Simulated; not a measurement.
**Lu_Si (+1) in a 126-atom cell of Si3N4 (P6_3/m)**

Wanted: the geometry of Lu_Si at charge +1 in Si3N4 (P6_3/m), and the states that it brings. We take a cell of 126 host atoms with 1 Si taken out and 1 Lu put in.

Method: plane-wave PAW DFT, PBEsol; relaxation and single points of a defect supercell at fixed charge in a uniform background.

### 1. The structure

The cell holds 126 atoms: 53 Si, 72 N and 1 Lu. Cell: a = 13.206 Å, b = 13.206 Å, c = 8.731 Å, α = 90.0°, β = 90.0°, γ = 120.0°. It derives from Si3N4 (space group P6_3/m). Nearest the centre at fractional (0.353, 0.473, 0.583): Lu44 at 0.00 Å, N62 at 1.73 Å, N113 at 1.74 Å, N71 at 1.74 Å, N67 at 1.74 Å, Si86 at 2.91 Å, Si2 at 2.91 Å, Si56 at 3.00 Å. The cell carries charge +1.

Known beforehand: the electronic dielectric constant, (4.29, 4.29, 4.37), and the static one, (8.29, 8.29, 8.25), from a response run on this crystal (DFPT, PBEsol) at that run's own cell.

The cell's shortest repeat is 8.7 Å.

### 2. Relaxing the atoms, PBEsol

Each atom starts 0.05 Å or so off its site in a random direction: a symmetric start keeps its symmetry, and would miss off-centre moves and Jahn–Teller distortions. Forces are taken at one point at (¼, ¼, ¼). The cell holds 1 electron fewer than the neutral one, with a uniform background that keeps it neutral on the whole.

qp1.relax/input.yaml

```yaml
crystal:
  lattice:
    - [11.43668588, 6.60297367, 0.0]
    - [-11.43668588, 6.60297367, 0.0]
    - [0.0, 0.0, 2.91025578]
  atoms:
    - { symbol: Si, position: [0.01950046, 0.80655545, 0.75] }
    - { symbol: Si, position: [0.3528338, 0.47322211, 0.75] }
    - { symbol: Si, position: [0.68616713, 0.13988878, 0.75] }
    - { symbol: Si, position: [0.21294502, 0.01950046, 0.25] }
    - { symbol: Si, position: [0.54627835, 0.68616713, 0.25] }
    - { symbol: Si, position: [0.87961168, 0.3528338, 0.25] }
    - { symbol: Si, position: [0.13988878, 0.45372165, 0.25] }
    - { symbol: Si, position: [0.47322211, 0.12038832, 0.25] }
    - { symbol: Si, position: [0.80655545, 0.78705498, 0.25] }
    - { symbol: Si, position: [0.19344455, 0.21294502, 0.75] }
    - { symbol: Si, position: [0.52677789, 0.87961168, 0.75] }
    - { symbol: Si, position: [0.86011122, 0.54627835, 0.75] }
    - { symbol: Si, position: [0.12038832, 0.6471662, 0.75] }
    - { symbol: Si, position: [0.45372165, 0.31383287, 0.75] }
    - { symbol: Si, position: [0.78705498, 0.98049954, 0.75] }
    - { symbol: Si, position: [0.31383287, 0.86011122, 0.25] }
    - { symbol: Si, position: [0.6471662, 0.52677789, 0.25] }
    - { symbol: Si, position: [0.98049954, 0.19344455, 0.25] }
    - { symbol: "N", position: [0.0, 0.66666667, 0.75] }
    - { symbol: "N", position: [0.33333333, 0.33333333, 0.75] }
    - { symbol: "N", position: [0.66666667, 0.0, 0.75] }
    - { symbol: "N", position: [0.0, 0.33333333, 0.25] }
    - { symbol: "N", position: [0.33333333, 0.0, 0.25] }
    - { symbol: "N", position: [0.66666667, 0.66666667, 0.25] }
    - { symbol: "N", position: [0.21345843, 0.45653274, 0.75] }
    - { symbol: "N", position: [0.54679176, 0.12319941, 0.75] }
    - { symbol: "N", position: [0.8801251, 0.78986608, 0.75] }
    - { symbol: "N", position: [0.09025902, 0.8801251, 0.25] }
    - { symbol: "N", position: [0.42359235, 0.54679176, 0.25] }
    - { symbol: "N", position: [0.75692569, 0.21345843, 0.25] }
    - { symbol: "N", position: [0.12319941, 0.57640765, 0.25] }
    - { symbol: "N", position: [0.45653274, 0.24307431, 0.25] }
    - { symbol: "N", position: [0.78986608, 0.90974098, 0.25] }
    - { symbol: "N", position: [0.21013392, 0.09025902, 0.75] }
    - { symbol: "N", position: [0.54346726, 0.75692569, 0.75] }
    - { symbol: "N", position: [0.87680059, 0.42359235, 0.75] }
    - { symbol: "N", position: [0.1198749, 0.21013392, 0.25] }
    - { symbol: "N", position: [0.45320824, 0.87680059, 0.25] }
    - { symbol: "N", position: [0.78654157, 0.54346726, 0.25] }
    - { symbol: "N", position: [0.24307431, 0.78654157, 0.75] }
    - { symbol: "N", position: [0.57640765, 0.45320824, 0.75] }
    - { symbol: "N", position: [0.90974098, 0.1198749, 0.75] }
  supercell: [1, 1, 3]
  defects: [{ substitution: { at: 43, symbol: Lu } }]
total_charge: 1
basis:
  ecutwfc: 420
  xc_grid: 2
hamiltonian:
  xc: pbesol
  pseudopotentials: { kind: paw, paw: { folder: soft_1 }, xc_functional: pbe }
kpoints:
  mp_grid: { grid: [1, 1, 1], shift: [0.25, 0.25, 0.25] }
scf:
  occupations: { method: fixed }
  max_iter: 60
output:
  forces: true
  charged_corrections: { epsilon: [4.29, 4.29, 4.37], static_epsilon: [8.29, 8.29, 8.25] }
relax:
  f_tol: 0.02
  max_steps: 80
  random_displacement: { amplitude: 0.05, seed: 6702 }
checkpoint:
  write: "../qp1.relax.run"
  compress: false
  write_wavefunctions: true
  write_every: 100000
```

Launch:

```
dft run input.yaml --threads 4 --pin off --max-ram 15073MiB --backend cpu --events-out ev --progress --plain --runs-dir out
```

Numbers of over 12 decimals in the logs are rounded to 6 here.

What it wrote:

```text
[... repeated set-up lines and file paths are left out, and long positions are rounded to six places ...]
Engine: dft, x86_64-unknown-linux-gnu
Pseudopotentials: kind: paw
Pseudopotential: Si, paw, valence charge 4, recommended cutoff 420 eV (normal), soft_1/Si.paw
Pseudopotential: N, paw, valence charge 5, recommended cutoff 420 eV (normal), soft_1/N.paw
Pseudopotential: Lu, paw, valence charge 25, recommended cutoff 420 eV (normal), soft_1/Lu.paw
Functional definition: PBEsol
  exchange = pbesol_x
  correlation = pbesol_c
Crystal: 126 atoms, lattice volume = 1318.628 Å³
Basis set: ecut = 420 eV, 25805 PW (Γ), exchange–correlation on 180×180×120 points (8 copies of the dense FFT grid, shifted against one another)
Bands: 424, of which v1, the nominal top of the filled ones, is band 298 counted from 1 (297 counted from 0)
Symmetry: 1 space group operations
k-points: 1
Non-local potential: Si, projectors of the file, l = 0: 2, l = 1: 2, l = 2: 1
Non-local potential: N, projectors of the file, l = 0: 2, l = 1: 2, l = 2: 1
Non-local potential: Lu, projectors of the file, l = 0: 3, l = 1: 2, l = 2: 2, l = 3: 3
PAW form: soft (Blöchl's): semilocal exchange-correlation on the pseudo side does not see the compensation charge
PAW frozen core: Si, regenerated for the run's functional, and the local potential with it (the file was generated under x = pbe(κ = 0.804, μ = 0.219515), c = pbe(β = 0.066725))
PAW frozen core: N, regenerated for the run's functional, and the local potential with it (the file was generated under x = pbe(κ = 0.804, μ = 0.219515), c = pbe(β = 0.066725))
PAW frozen core: Lu, regenerated for the run's functional, and the local potential with it (the file was generated under x = pbe(κ = 0.804, μ = 0.219515), c = pbe(β = 0.066725))
PAW one-centre angular grid: Si, 110 points (default); XC on 64 Gauss nodes
PAW one-centre angular grid: N, 110 points (default); XC on 64 Gauss nodes
PAW one-centre angular grid: Lu, 590 points (default); XC on 64 Gauss nodes
Initial density: superposition of atomic densities (chi_scale 0.1, normalization cell, long waves kept (reshape's long-wave potential 0.70 eV rms))
Initial wavefunctions: pseudopotential atomic-orbital guess
Functional: x = pbesol(κ = 0.804, μ = 0.123457), c = pbesol(β = 0.046)
SCF iter   1: F=—  HF=-75075.687200 eV  |F-HF|=—  |Δ(HF+E_count)|=         —  Δρ=1.54e-1  dr2=4.81e2  ethr=3.10e-3  ⟨swp⟩=4.0  Hψ=1680  notcnv=0  defer=123
preconditioner: auto → Resta (q_TF=auto, 2.390 Å⁻¹)  ε∞=3.6  [insulator: Δε(μ)=0.128 eV  Ē_g=15.336 eV  n_scr=294 (ndim 8)  ℏωp=24.8 eV  f_vac=0.011  ε∞_Penn≈3.6]
SCF iter   2: F=—  HF=-74961.160286 eV  |F-HF|=—  |Δ(HF+E_count)|=    1.15e2  Δρ=8.35e-2  dr2=7.30e1  ethr=3.10e-3  ⟨swp⟩=6.0  Hψ=976  notcnv=0  defer=122
SCF iter   3: F=—  HF=-74979.121290 eV  |F-HF|=—  |Δ(HF+E_count)|=    1.80e1  Δρ=6.13e-2  dr2=5.11e1  ethr=3.10e-3  ⟨swp⟩=4.0  Hψ=1336  notcnv=0  defer=123
SCF iter   4: F=—  HF=-74953.601955 eV  |F-HF|=—  |Δ(HF+E_count)|=    2.55e1  Δρ=3.61e-2  dr2=1.42e1  ethr=3.10e-3  ⟨swp⟩=3.0  Hψ=959  notcnv=0  defer=123
SCF iter   5: F=—  HF=-74951.733827 eV  |F-HF|=—  |Δ(HF+E_count)|=    1.87e0  Δρ=5.55e-2  dr2=4.01e1  ethr=2.38e-3  ⟨swp⟩=5.0  Hψ=1057  notcnv=0  defer=123  recentre
SCF iter   6: F=—  HF=-74949.995716 eV  |F-HF|=—  |Δ(HF+E_count)|=    1.74e0  Δρ=2.03e-2  dr2=9.40e0  ethr=2.38e-3  ⟨swp⟩=3.0  Hψ=736  notcnv=0  defer=122
SCF iter   7: F=—  HF=-74948.993430 eV  |F-HF|=—  |Δ(HF+E_count)|=    1.00e0  Δρ=8.85e-3  dr2=1.23e0  ethr=1.58e-3  ⟨swp⟩=2.0  Hψ=734  notcnv=0  defer=122
SCF iter   8: F=—  HF=-74948.890770 eV  |F-HF|=—  |Δ(HF+E_count)|=   1.03e-1  Δρ=6.52e-3  dr2=1.34e0  ethr=2.06e-4  ⟨swp⟩=4.0  Hψ=603  notcnv=0  defer=124
SCF iter   9: F=—  HF=-74948.855157 eV  |F-HF|=—  |Δ(HF+E_count)|=   3.56e-2  Δρ=4.79e-3  dr2=4.20e-1  ethr=2.06e-4  ⟨swp⟩=3.0  Hψ=305  notcnv=0  defer=124
SCF iter  10: F=—  HF=-74948.842448 eV  |F-HF|=—  |Δ(HF+E_count)|=   1.27e-2  Δρ=4.48e-3  dr2=5.02e-1  ethr=7.05e-5  ⟨swp⟩=3.0  Hψ=305  notcnv=0  defer=124
SCF iter  11: F=—  HF=-74948.818484 eV  |F-HF|=—  |Δ(HF+E_count)|=   2.40e-2  Δρ=1.72e-3  dr2=6.60e-2  ethr=7.05e-5  ⟨swp⟩=3.0  Hψ=329  notcnv=0  defer=124
SCF iter  12: F=—  HF=-74948.816093 eV  |F-HF|=—  |Δ(HF+E_count)|=   2.39e-3  Δρ=1.76e-3  dr2=5.77e-2  ethr=1.11e-5  ⟨swp⟩=3.0  Hψ=733  notcnv=0  defer=124
SCF iter  13: F=—  HF=-74948.818713 eV  |F-HF|=—  |Δ(HF+E_count)|=   2.62e-3  Δρ=2.23e-3  dr2=8.65e-2  ethr=9.68e-6  ⟨swp⟩=3.0  Hψ=604  notcnv=0  defer=124
SCF iter  14: F=—  HF=-74948.814964 eV  |F-HF|=—  |Δ(HF+E_count)|=   3.75e-3  Δρ=8.57e-4  dr2=1.07e-2  ethr=9.68e-6  ⟨swp⟩=2.0  Hψ=324  notcnv=0  defer=124
SCF iter  15: F=—  HF=-74948.815429 eV  |F-HF|=—  |Δ(HF+E_count)|=   4.65e-4  Δρ=3.30e-4  dr2=1.85e-3  ethr=1.80e-6  ⟨swp⟩=2.0  Hψ=303  notcnv=0  defer=124
SCF iter  16: F=—  HF=-74948.815211 eV  |F-HF|=—  |Δ(HF+E_count)|=   2.18e-4  Δρ=3.59e-4  dr2=2.13e-3  ethr=3.11e-7  ⟨swp⟩=2.0  Hψ=601  notcnv=0  defer=122
SCF iter  17: F=—  HF=-74948.815221 eV  |F-HF|=—  |Δ(HF+E_count)|=   1.01e-5  Δρ=9.46e-5  dr2=2.82e-4  ethr=3.11e-7  ⟨swp⟩=2.0  Hψ=324  notcnv=0  defer=122
SCF iter  18: F=—  HF=-74948.815339 eV  |F-HF|=—  |Δ(HF+E_count)|=   1.18e-4  Δρ=7.62e-5  dr2=9.50e-5  ethr=4.74e-8  ⟨swp⟩=2.0  Hψ=599  notcnv=0  defer=123
SCF iter  19: F=—  HF=-74948.815368 eV  |F-HF|=—  |Δ(HF+E_count)|=   2.94e-5  Δρ=4.25e-5  dr2=2.73e-5  ethr=1.59e-8  ⟨swp⟩=2.0  Hψ=599  notcnv=0  defer=123
SCF iter  20: F=—  HF=-74948.815377 eV  |F-HF|=—  |Δ(HF+E_count)|=   8.96e-6  Δρ=2.95e-5  dr2=1.29e-5  ethr=4.59e-9  ⟨swp⟩=2.0  Hψ=446  notcnv=0  defer=123
SCF iter  21: F=-74948.815372 eV  HF=-74948.815379 eV  |F-HF|=6.21e-6  |Δ(HF+E_count)|=   1.23e-6  Δρ=1.79e-5  dr2=6.77e-6  ethr=1.68e-9  ⟨swp⟩=3.0  Hψ=1024  notcnv=0
SCF 1 converged in 21 iterations: F = -74948.815372 eV  dr2 = 6.77e-6
  greatest PAW one-centre occupation: 0.999 electrons in one spin orbital (limit 2), on the Lu atom at site 43 (counted from 0), in its partial waves of l = 0
relax step   1: F+E_penalty+E_count = -74948.81537241 eV  Δ(F+E_penalty+E_count) = +0.000e0 eV  max|allowed force component| = 1.173e1 eV/Å  Δτ_max = 0.0000 Å  (21 SCF iters, dr2 threshold 1.00e-5 eV, accepted)
[... the SCF cycles and remarks between the steps are left out from here to the last step ...]
relax step   2: F+E_penalty+E_count = -74956.89290862 eV  Δ(F+E_penalty+E_count) = -8.078e0 eV  max|allowed force component| = 5.347e0 eV/Å  Δτ_max = 0.1964 Å  (16 SCF iters, dr2 threshold 1.00e-4 eV, accepted)
relax step   3: F+E_penalty+E_count = -74959.77940434 eV  Δ(F+E_penalty+E_count) = -2.886e0 eV  max|allowed force component| = 8.179e-1 eV/Å  Δτ_max = 0.2000 Å  (14 SCF iters, dr2 threshold 1.00e-4 eV, accepted)
relax step   4: F+E_penalty+E_count = -74959.89574546 eV  Δ(F+E_penalty+E_count) = -1.163e-1 eV  max|allowed force component| = 2.226e-1 eV/Å  Δτ_max = 0.0704 Å  (13 SCF iters, dr2 threshold 4.18e-5 eV, accepted)
relax step   5: F+E_penalty+E_count = -74959.90245130 eV  Δ(F+E_penalty+E_count) = -6.706e-3 eV  max|allowed force component| = 1.655e-1 eV/Å  Δτ_max = 0.0376 Å  (13 SCF iters, dr2 threshold 3.10e-6 eV, accepted)
relax step   6: F+E_penalty+E_count = -74959.91179101 eV  Δ(F+E_penalty+E_count) = -9.340e-3 eV  max|allowed force component| = 1.732e-2 eV/Å  Δτ_max = 0.0111 Å  (11 SCF iters, dr2 threshold 2.03e-6 eV, accepted)
iter 1 solved again at ethr=1.51e-10 eV; its pass at ethr=3.10e-3 eV (dr2=8.99e-7 eV) is discarded
SCF iter   1: F=—  HF=-74959.912031 eV  |F-HF|=—  |Δ(HF+E_count)|=         —  Δρ=7.55e-6  dr2=9.05e-7  ethr=1.51e-10  ⟨swp⟩=1.0  Hψ=945  notcnv=0  defer=121
SCF iter   2: F=—  HF=-74959.911791 eV  |F-HF|=—  |Δ(HF+E_count)|=   2.40e-4  Δρ=1.06e-5  dr2=2.34e-6  ethr=1.51e-10  ⟨swp⟩=2.0  Hψ=601  notcnv=0  defer=121
SCF iter   3: F=—  HF=-74959.911792 eV  |F-HF|=—  |Δ(HF+E_count)|=   5.03e-7  Δρ=2.96e-5  dr2=2.30e-5  ethr=1.51e-10  ⟨swp⟩=2.0  Hψ=600  notcnv=0  defer=121  recentre
SCF iter   4: F=—  HF=-74959.911791 eV  |F-HF|=—  |Δ(HF+E_count)|=   4.08e-7  Δρ=1.21e-5  dr2=4.45e-6  ethr=1.51e-10  ⟨swp⟩=2.0  Hψ=529  notcnv=0  defer=121
SCF iter   5: F=-74959.911791 eV  HF=-74959.911791 eV  |F-HF|=2.31e-8  |Δ(HF+E_count)|=   5.17e-8  Δρ=1.78e-6  dr2=6.60e-8  ethr=1.68e-11  ⟨swp⟩=3.0  Hψ=1267  notcnv=0
SCF 7 converged in 5 iterations: F = -74959.911791 eV  dr2 = 6.60e-8
relax step   7: F+E_penalty+E_count = -74959.91179133 eV  Δ(F+E_penalty+E_count) = -3.126e-7 eV  max|allowed force component| = 1.749e-2 eV/Å  Δτ_max = 0.0000 Å  (5 SCF iters, accepted)
NSCF: frozen V_eff on 1 k-points
the band table was solved once a step of the walk had ended and its energy, with any forces and stress, was formed, with the checks that follow a solve (2182 applications of the Hamiltonian). They found nothing against the state; [...]
SCF converged after 5 iterations
Free energy (F): -74959.911791 eV
Harris-Foulkes:  -74959.911791 eV  (|F-HF|=2.31e-8)
Internal energy: -74959.911791 eV  (E = F + TS)
E sigma→0 (E₀):  -74959.911791 eV
Fermi energy:    8.072151 eV
--- Per-component energies (eV) ---
  E_band       = 489.524973
  E_kinetic    = 12337.218612
  E_local      = -27853.587043  (includes V_loc(G=0)·N_el)
  E_nonlocal   = 4338.281203
  E_hartree    = 10661.572033
  E_xc         = -7522.466499
  E_vxc        = -8333.243829  (∫ρ·V_xc dr)
  E_paw        = -42598.177492  (= ΣΔE_a)
  E_vpaw       = -1322.359169  (= ΣTr[D̂ρ^β])
  E_aug_tail   = 0.064644  (compensation charges beyond the density's cutoff)
  E_ewald      = -24327.704964
  E_core_change = 4.887716  (= ΣΔE_core)
  E_smearing   = -0.000000  (= −TS)
  E_closure    = 0.000000  (closes the sum)
  E_deformation_potential = 16.534833  (in the stress; not in F)
  Σ components = -74959.911791   (vs F -74959.911791, Δ=0.00e0)
--- Forces (eV/Å), atoms counted from 1 ---
  atom   1  Si    -0.00194542    -0.00042071     0.00074212
  atom   2  Si     0.00292466     0.00858010     0.00306374
  [... 41 atoms left out ...]
  atom  44  Lu     0.00957033    -0.00464243    -0.01304692
  [... 2 atoms left out ...]
  atom  47  Si    -0.00329385     0.00235107    -0.00397081
  [... 4 atoms left out ...]
  atom  52  Si    -0.01749144    -0.00697863    -0.00060981
  [... 3 atoms left out ...]
  atom  56  Si     0.01032679    -0.00288815    -0.00106223
  [... 5 atoms left out ...]
  atom  62  N     -0.00048835    -0.00751771    -0.01345656
  [... 4 atoms left out ...]
  atom  67  N      0.00691406     0.00716155    -0.00523139
  [... 3 atoms left out ...]
  atom  71  N     -0.00619132    -0.01252116     0.00696856
  [... 14 atoms left out ...]
  atom  86  Si     0.00214848    -0.00519329     0.01256665
  [... 26 atoms left out ...]
  atom 113  N     -0.00471643     0.00135015     0.01375778
  [... 13 atoms left out ...]
  max |Σ_I F_I| component: 1.14e-4 eV/Å
--- Charged-cell corrections in eV (Makov–Payne, q = +1.000 e, ε = [8.290, 8.290, 8.250]) ---
  F (periodic)     = -74959.911791  (uncorrected; the corrections below are reported, never added to it)
  E_corr1          = +0.218289  (monopole, q²α_M/2ε̄L, of the cell on which ε is isotropic)
  F Makov-Payne    = -74959.693502  (F + E_corr1; no measured alignment; for a localised charge, not one spread in a band: unchecked)
  no potential alignment in this run, which stands beside a crystal: run the host's input off dft write-host-input, and read the two finished runs by dft place-levels (neither reads a slab, a wire or a sheet, whose cell leaves a vacuum)
--- Band table (eV) ---
  k-point 0: bands = ["-45.0389", "-16.2332", "-16.1423", "-16.0650", [... 416 left out ...] "17.2872", "17.3096", "17.3406", "17.3852"]
--- Relaxed structure (7 steps of the walk, 7 accepted, 0 SCFs on fresh bases) ---
  F+E_penalty+E_count = -74959.91179133 eV   max|allowed force component| = 1.749e-2 eV/Å
  atoms:
    - { symbol: Si, position: [0.019042, 0.805383, 0.248354] }
    - { symbol: Si, position: [0.353887, 0.477775, 0.245216] }
    [... 41 atoms left out ...]
    - { symbol: Lu, position: [0.362711, 0.470037, 0.583562] }
    [... 2 atoms left out ...]
    - { symbol: Si, position: [0.555501, 0.694979, 0.410873] }
    [... 4 atoms left out ...]
    - { symbol: Si, position: [0.185328, 0.198458, 0.583458] }
    [... 3 atoms left out ...]
    - { symbol: Si, position: [0.457155, 0.305928, 0.583177] }
    [... 5 atoms left out ...]
    - { symbol: N, position: [0.327416, 0.299256, 0.583505] }
    [... 4 atoms left out ...]
    - { symbol: N, position: [0.198095, 0.454684, 0.583439] }
    [... 3 atoms left out ...]
    - { symbol: N, position: [0.439744, 0.560475, 0.387689] }
    [... 14 atoms left out ...]
    - { symbol: Si, position: [0.353773, 0.477498, 0.921367] }
    [... 26 atoms left out ...]
    - { symbol: N, position: [0.440342, 0.559834, 0.778990] }
    [... 13 atoms left out ...]
```

It took 3.4 min on 4 threads of Intel Xeon Platinum 8259CL at 2.50GHz (Skylake/Cascade Lake), shared host; peak memory 3.2 GiB; 13 min of CPU time.

Step by step:

| step | energy less that of the first step (eV) | largest force component (eV/Å) |
| --- | --- | --- |
| 1 | 0.0000 | 11.7256 |
| 2 | -8.0775 | 5.3466 |
| 3 | -10.9640 | 0.8179 |
| 4 | -11.0804 | 0.2226 |
| 5 | -11.0871 | 0.1655 |
| 6 | -11.0964 | 0.0173 |
| 7 | -11.0964 | 0.0175 |

The atoms that moved most (Å, from the sites as typed, ahead of the random displacement, the mean shift of all atoms taken out):

```
atom      dx      dy      dz  length
 N62   0.320  -0.265  -0.001   0.415
 N71   0.026   0.196  -0.255   0.323
N113   0.040   0.196   0.251   0.321
 N76   0.018  -0.227   0.003   0.227
 N67  -0.157  -0.114  -0.001   0.194
Si52   0.070  -0.150  -0.001   0.166
Lu44   0.147   0.043   0.000   0.153
 N35  -0.007   0.138  -0.033   0.143
```

The largest force component ends at 0.0175 eV/Å, within the tolerance of 0.02 eV/Å. The energy fell by 11.10 eV, counted from the randomly displaced start.

Neighbours of Lu44 at the end:

```
atom  distance (Å)
N113         2.038
 N71         2.042
 N62         2.062
 N67         2.080
 N83         2.832
Si86         2.955
 Si2         2.960
Si56         2.993
```

[end of part 1 of 2]

[Logs are printed without paths, hosts, clocks, repeated set-up lines and the standing remarks that a program may print on its own settings, such as how far it seeks lower states.]

[Hosts, paths, dates, database ids (printed as entryN), source tags and the programs' standing remarks are cut or masked in the printed files.]

[A defect's name tells the site on which it was built; relaxed atoms can leave that site.]

[For some hosts the program warned that the k-mesh of the response run may be too coarse for force constants and the static dielectric constant; such warnings are not shown here.]
